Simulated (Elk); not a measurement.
# Does CrPbO3 carry moments in Elk?, part 2 of 2

Wanted: the moments of CrPbO3 and the energy gained by spin polarisation.

Elk 11.2.3 (patched build); PBE with U = 3.50 eV on Cr d; all-electron APW+lo, Dirac cores, scalar-relativistic bands.

So far. Step 2 (Run 1 (ferro +)): After 25 cycles the largest moment stands at 2.42 μB.

## Step 3: Run 2 (no spin polarisation)

This run holds no moments, which gives a state to set the others against.

Contents of elk.in:

```
tasks
  0

xctype
  20

rgkmax
  7.0

nempty
  12

swidth
  0.001837

epsengy
  1e-05

maxscl
  100

lmaxi
  3

lmaxo
  10

lmaxapw
  10

sppath
  './'

avec
  7.58006943110 0.00000000000 0.00000000000
  0.00000000000 7.58006943110 0.00000000000
  0.00000000000 0.00000000000 7.58006943110

atoms
  3
  'Cr.in'
  1
  0.0000000000 0.0000000000 0.0000000000   0.000000 0.000000 0.000000
  'Pb.in'
  1
  0.5000000000 0.5000000000 0.5000000000   0.000000 0.000000 0.000000
  'O.in'
  3
  0.0000000000 0.0000000000 0.5000000000   0.000000 0.000000 0.000000
  0.0000000000 0.5000000000 0.0000000000   0.000000 0.000000 0.000000
  0.5000000000 0.0000000000 0.0000000000   0.000000 0.000000 0.000000

ngridk
  6 6 6

dft+u
  1 1
  1 2 0.128623 0.000000
```

On the command line:

```bash
$ OMP_NUM_THREADS=4 elk
```

Numbers of over 12 decimals in the logs are rounded to 6 here.

Output:

```text
Warning(gndstate): the lowest level lies among the core levels :   -2.460382757      -2.531243648
 is it the species file's wish, or a core state in the basis a second time?
Warning(gndstate): core states of species 2 leak from the muffin-tin :   0.1144407823E-02

--- INFO.OUT ---
┌─────────────────────────┐
│ Elk code version 11.2.3 │
└─────────────────────────┘

All units are atomic (Hartree, Bohr, etc.)

┌─────────────────────────────────────────────────┐
│ Ground-state run starting from atomic densities │
└─────────────────────────────────────────────────┘

Lattice vectors :
   7.580069431       0.000000000       0.000000000
   0.000000000       7.580069431       0.000000000
   0.000000000       0.000000000       7.580069431

Species : 1 (Cr)
 parameters loaded from : Cr.in
 name : chromium
 nuclear charge    :   -24.00000000
 electronic charge :    24.00000000
 atomic mass :    94783.09202
 muffin-tin radius :    2.137162695
 number of radial points in muffin-tin :    993
 inner part over the whole radius :   0.9889239654E-02
 number on inner part of muffin-tin    :    697
 approximate nuclear radius :   0.6987106690E-04
 number of mesh points to nuclear radius :    331
 atomic positions (lattice), magnetic fields (Cartesian) :
  1 :   0.00000000  0.00000000  0.00000000    0.00000000  0.00000000  0.00000000

Species : 2 (Pb)
 parameters loaded from : Pb.in
 name : lead
 nuclear charge    :   -82.00000000
 electronic charge :    82.00000000
 atomic mass :    377702.4943
 muffin-tin radius :    2.800000000
 number of radial points in muffin-tin :   1393
 inner part over the whole radius :   0.9993555083E-02
 number on inner part of muffin-tin    :   1001
 approximate nuclear radius :   0.1047603524E-03
 number of mesh points to nuclear radius :    525
 atomic positions (lattice), magnetic fields (Cartesian) :
  1 :   0.50000000  0.50000000  0.50000000    0.00000000  0.00000000  0.00000000

Species : 3 (O)
 parameters loaded from : O.in
 name : oxygen
 nuclear charge    :   -8.000000000
 electronic charge :    8.000000000
 atomic mass :    29165.12205
 muffin-tin radius :    1.602872021
 number of radial points in muffin-tin :    593
 inner part over the whole radius :   0.9827933809E-02
 number on inner part of muffin-tin    :    406
 approximate nuclear radius :   0.5115538663E-04
 number of mesh points to nuclear radius :    174
 atomic positions (lattice), magnetic fields (Cartesian) :
  1 :   0.00000000  0.00000000  0.50000000    0.00000000  0.00000000  0.00000000
  2 :   0.00000000  0.50000000  0.00000000    0.00000000  0.00000000  0.00000000
  3 :   0.50000000  0.00000000  0.00000000    0.00000000  0.00000000  0.00000000

Total number of atoms per unit cell :    5
Total muffin-tin volume :    184.5903698
 ratio of muffin-tin to unit cell volume :   0.4238278479

Spin treatment :
 spin-unpolarised

Number of Bravais lattice symmetries :   48
Number of crystal symmetries         :   48
Crystal has inversion symmetry
Real symmetric eigensolver will be used

k-point grid :      6     6     6
k-point offset :    0.000000000       0.000000000       0.000000000
k-point set is reduced with full crystal symmetry group
Total number of k-points :       20

Muffin-tin radius times maximum |G+k| :    7.000000000
 using average radius
Maximum |G+k| for APW functions       :    3.591298435
Maximum (1/2)|G+k|²                   :    6.448712225
Maximum |G| for potential and density :    12.00000000
Constant for pseudocharge density :    8
 order of it for each species :   15  15  15
 order of it for pair densities of each species (exact exchange by exxq0 0: 19) :   12  15   5
Radial integration step length :    1

G-vector grid sizes :     30    30    30
Number of G-vectors :    12797

Maximum angular momentum used for
 APW functions            :   10
 outer part of muffin-tin :   10
 inner part of muffin-tin :    3

Number of empty states         :     60
Total number of valence states :     84
Total number of core states    :     84

Third-order local-orbitals added for an l without core states : T
Total number of local-orbitals :     62

Exchange-correlation functional :     20     0     0
 Perdew-Burke-Ernzerhof, Phys. Rev. Lett. 77, 3865 (1996)
 gradient requirement :    1
 generalised gradient approximation (GGA)

DFT+U calculation
 fully localised limit (FLL)
 see Phys. Rev. B 52, R5467 (1995)
 species : 1 (Cr), l = 2, U =   0.12862300, J =   0.00000000

Smearing type :    3
 Fermi-Dirac
Smearing width :   0.1837000000E-02
Effective electronic temperature (K) :    580.0787206

Mixing type :    3
 Broyden mixing, J. Phys. A: Math. Gen. 17, L317 (1984)

Kohn-Sham potential initialised from atomic data

┌──────────────────────────────┐
│ Self-consistent loop started │
└──────────────────────────────┘

┌─────────────────┐
│ Loop number : 1 │
└─────────────────┘

Energies :
 Fermi                       :     0.201923
 sum of occupied eigenvalues :     -13680.368930385
 electron kinetic            :      25651.370661009
 core electron kinetic       :      25379.516224075
 Coulomb                     :     -47392.034272594
 Coulomb potential           :     -38732.487035801
 nuclear-nuclear             :     -1783.6553794874
 electron-nuclear            :     -52515.748948007
 Hartree                     :      6907.3700549000
 Madelung                    :     -28025.790754694
 xc potential                :     -599.25255559263
 exchange                    :     -457.46022183037
 correlation                 :     -6.921315
 DFT+U                       :     0.21200227661384E-01
 electron entropic           :    -0.13710963419220E-02
 total energy                :     -22205.025319399

Density of states at Fermi energy :    123.7348848
 (states/Hartree/unit cell)

Estimated indirect band gap :   0.1451830562E-02
 from k-point 3 to k-point 6
Estimated direct band gap   :   0.5223391572E-02
 at k-point 3

Charges :
 core                        :    84.00000000
 valence                     :    46.00000000
 interstitial                :    6.651614027
 muffin-tins (core leakage)
  species : 1 (Cr)
   atom 1                    :    20.06268353     ( -0.2163488073E-06)
  species : 2 (Pb)
   atom 1                    :    79.93284178     (  0.1234179906E-02)
  species : 3 (O)
   atom 1                    :    7.784286887     ( -0.1679017796E-06)
   atom 2                    :    7.784286887     ( -0.1679017796E-06)
   atom 3                    :    7.784286887     ( -0.1679017796E-06)
 total in muffin-tins        :    123.3483860
 total calculated charge     :    129.9987755
 total charge                :    130.0000000
 error                       :   0.1224514899E-02

[... earlier loops left out ...]

┌──────────────────┐
│ Loop number : 35 │
└──────────────────┘

Energies :
 Fermi                       :     0.238016
 sum of occupied eigenvalues :     -13669.886080919
 electron kinetic            :      25657.819708685
 core electron kinetic       :      25378.088247787
 Coulomb                     :     -47398.583616762
 Coulomb potential           :     -38720.855063071
 nuclear-nuclear             :     -1783.6553794874
 electron-nuclear            :     -52540.328191584
 Hartree                     :      6925.3999543093
 Madelung                    :     -28038.156085227
 xc potential                :     -606.85072653312
 exchange                    :     -457.56413329534
 correlation                 :     -6.947467
 DFT+U                       :     0.84125020957474E-01
 electron entropic           :    -0.18859224116754E-02
 total energy                :     -22205.193269227

Density of states at Fermi energy :    180.0260586
 (states/Hartree/unit cell)

Estimated indirect band gap :   0.6726275929E-03
 from k-point 15 to k-point 14
Estimated direct band gap   :   0.1100385296E-01
 at k-point 15

Charges :
 core                        :    84.00000000
 valence                     :    46.00000000
 interstitial                :    6.818637407
 muffin-tins (core leakage)
  species : 1 (Cr)
   atom 1                    :    21.92760459     ( -0.2163888624E-06)
  species : 2 (Pb)
   atom 1                    :    80.01289897     (  0.1144407823E-02)
  species : 3 (O)
   atom 1                    :    7.080286343     ( -0.1648639762E-06)
   atom 2                    :    7.080286343     ( -0.1648639762E-06)
   atom 3                    :    7.080286343     ( -0.1648639762E-06)
 total in muffin-tins        :    123.1813626
 total calculated charge     :    129.9988607
 total charge                :    130.0000000
 error                       :   0.1139285288E-02

┌──────────────────────────────┐
│ Self-consistent loop stopped │
└──────────────────────────────┘

Warning : the lowest level lies among the core levels :   -2.460382757      -2.531243648

Warning : core states of species 2 leak from the muffin-tin :   0.1144407823E-02

Wrote STATE.OUT
```

Wall time 7.2 min (4 threads of Intel Xeon at 2.50GHz (Skylake/Cascade Lake), shared host); peak memory 0.77 GiB; 25 min of CPU time.

Numbers from this step:

| Property | Result |
| --- | --- |
| density of states at the Fermi level | 6.616 states/eV/cell |
| final state | non-magnetic (no spin polarisation) |

It lies 1690 meV a seeded atom over the first start.

## Step 4: The states side by side

These are free energies at a smearing of 0.05 eV, so its entropy term is in the differences. They are divided by the number of seeded atoms, so that cells of unlike size compare.

Orders:

```tsv
start	final state	typed order kept	energy over the lowest (meV a seeded atom)	largest sphere moment (μB)	net moment (μB a primitive cell)	DOS at the Fermi level (states/eV a primitive cell)	mesh matched	CPU time (s)
ferro +	ferromagnetic	yes	0	2.42	2.001	3.129	yes	5422
no spin polarisation	non-magnetic	-	1690	0	0	6.616	yes	1517
```

## Step 5: Outcome

```yaml
lower_run: with moments
largest_site_moment: 2.42 μB
run_without_spin_seeds_over_the_lowest: 1690 meV a seeded atom
```

The crystal holds moments, up to 2.42 μB, and gains 1690 meV a seeded atom by them. Under a U a spinless open shell is left with part-filled orbitals, which the U penalises, so its energy is no clean measure of what the moments gain. No antiferromagnetic order was tried, so the session says nothing on how the moments order. Computed site moments are spin alone, inside the muffin-tin sphere; measured ones also hold the orbital part and what lies outside the sphere, and fluctuations can lower them.

Comparison with the measured values:

| quantity | measured | PBE with U = 3.50 eV on Cr d |
| --- | --- | --- |
| moment (Cr) (μB) | 2.2 | 2.42 (+10.0 %) |

Measured values from arxiv:2410.11649 (2024).

Verdict: The moment is off by +10.0 %. No cell relaxation is part of this session.

[Logs and program files are shortened in this print: banners, set-up blocks, solver, clock and traceback lines can be left out without a mark of their own.]

[Logs are printed without paths, hosts, clocks, repeated set-up lines and the standing remarks that a program may print on its own settings, such as how far it seeks lower states.]

[Hosts, paths, dates, database ids (printed as entryN), source tags and the programs' standing remarks are cut or masked in the printed files.]

[Where a cell is said to come from a database of computed structures, the database is the Materials Project.]
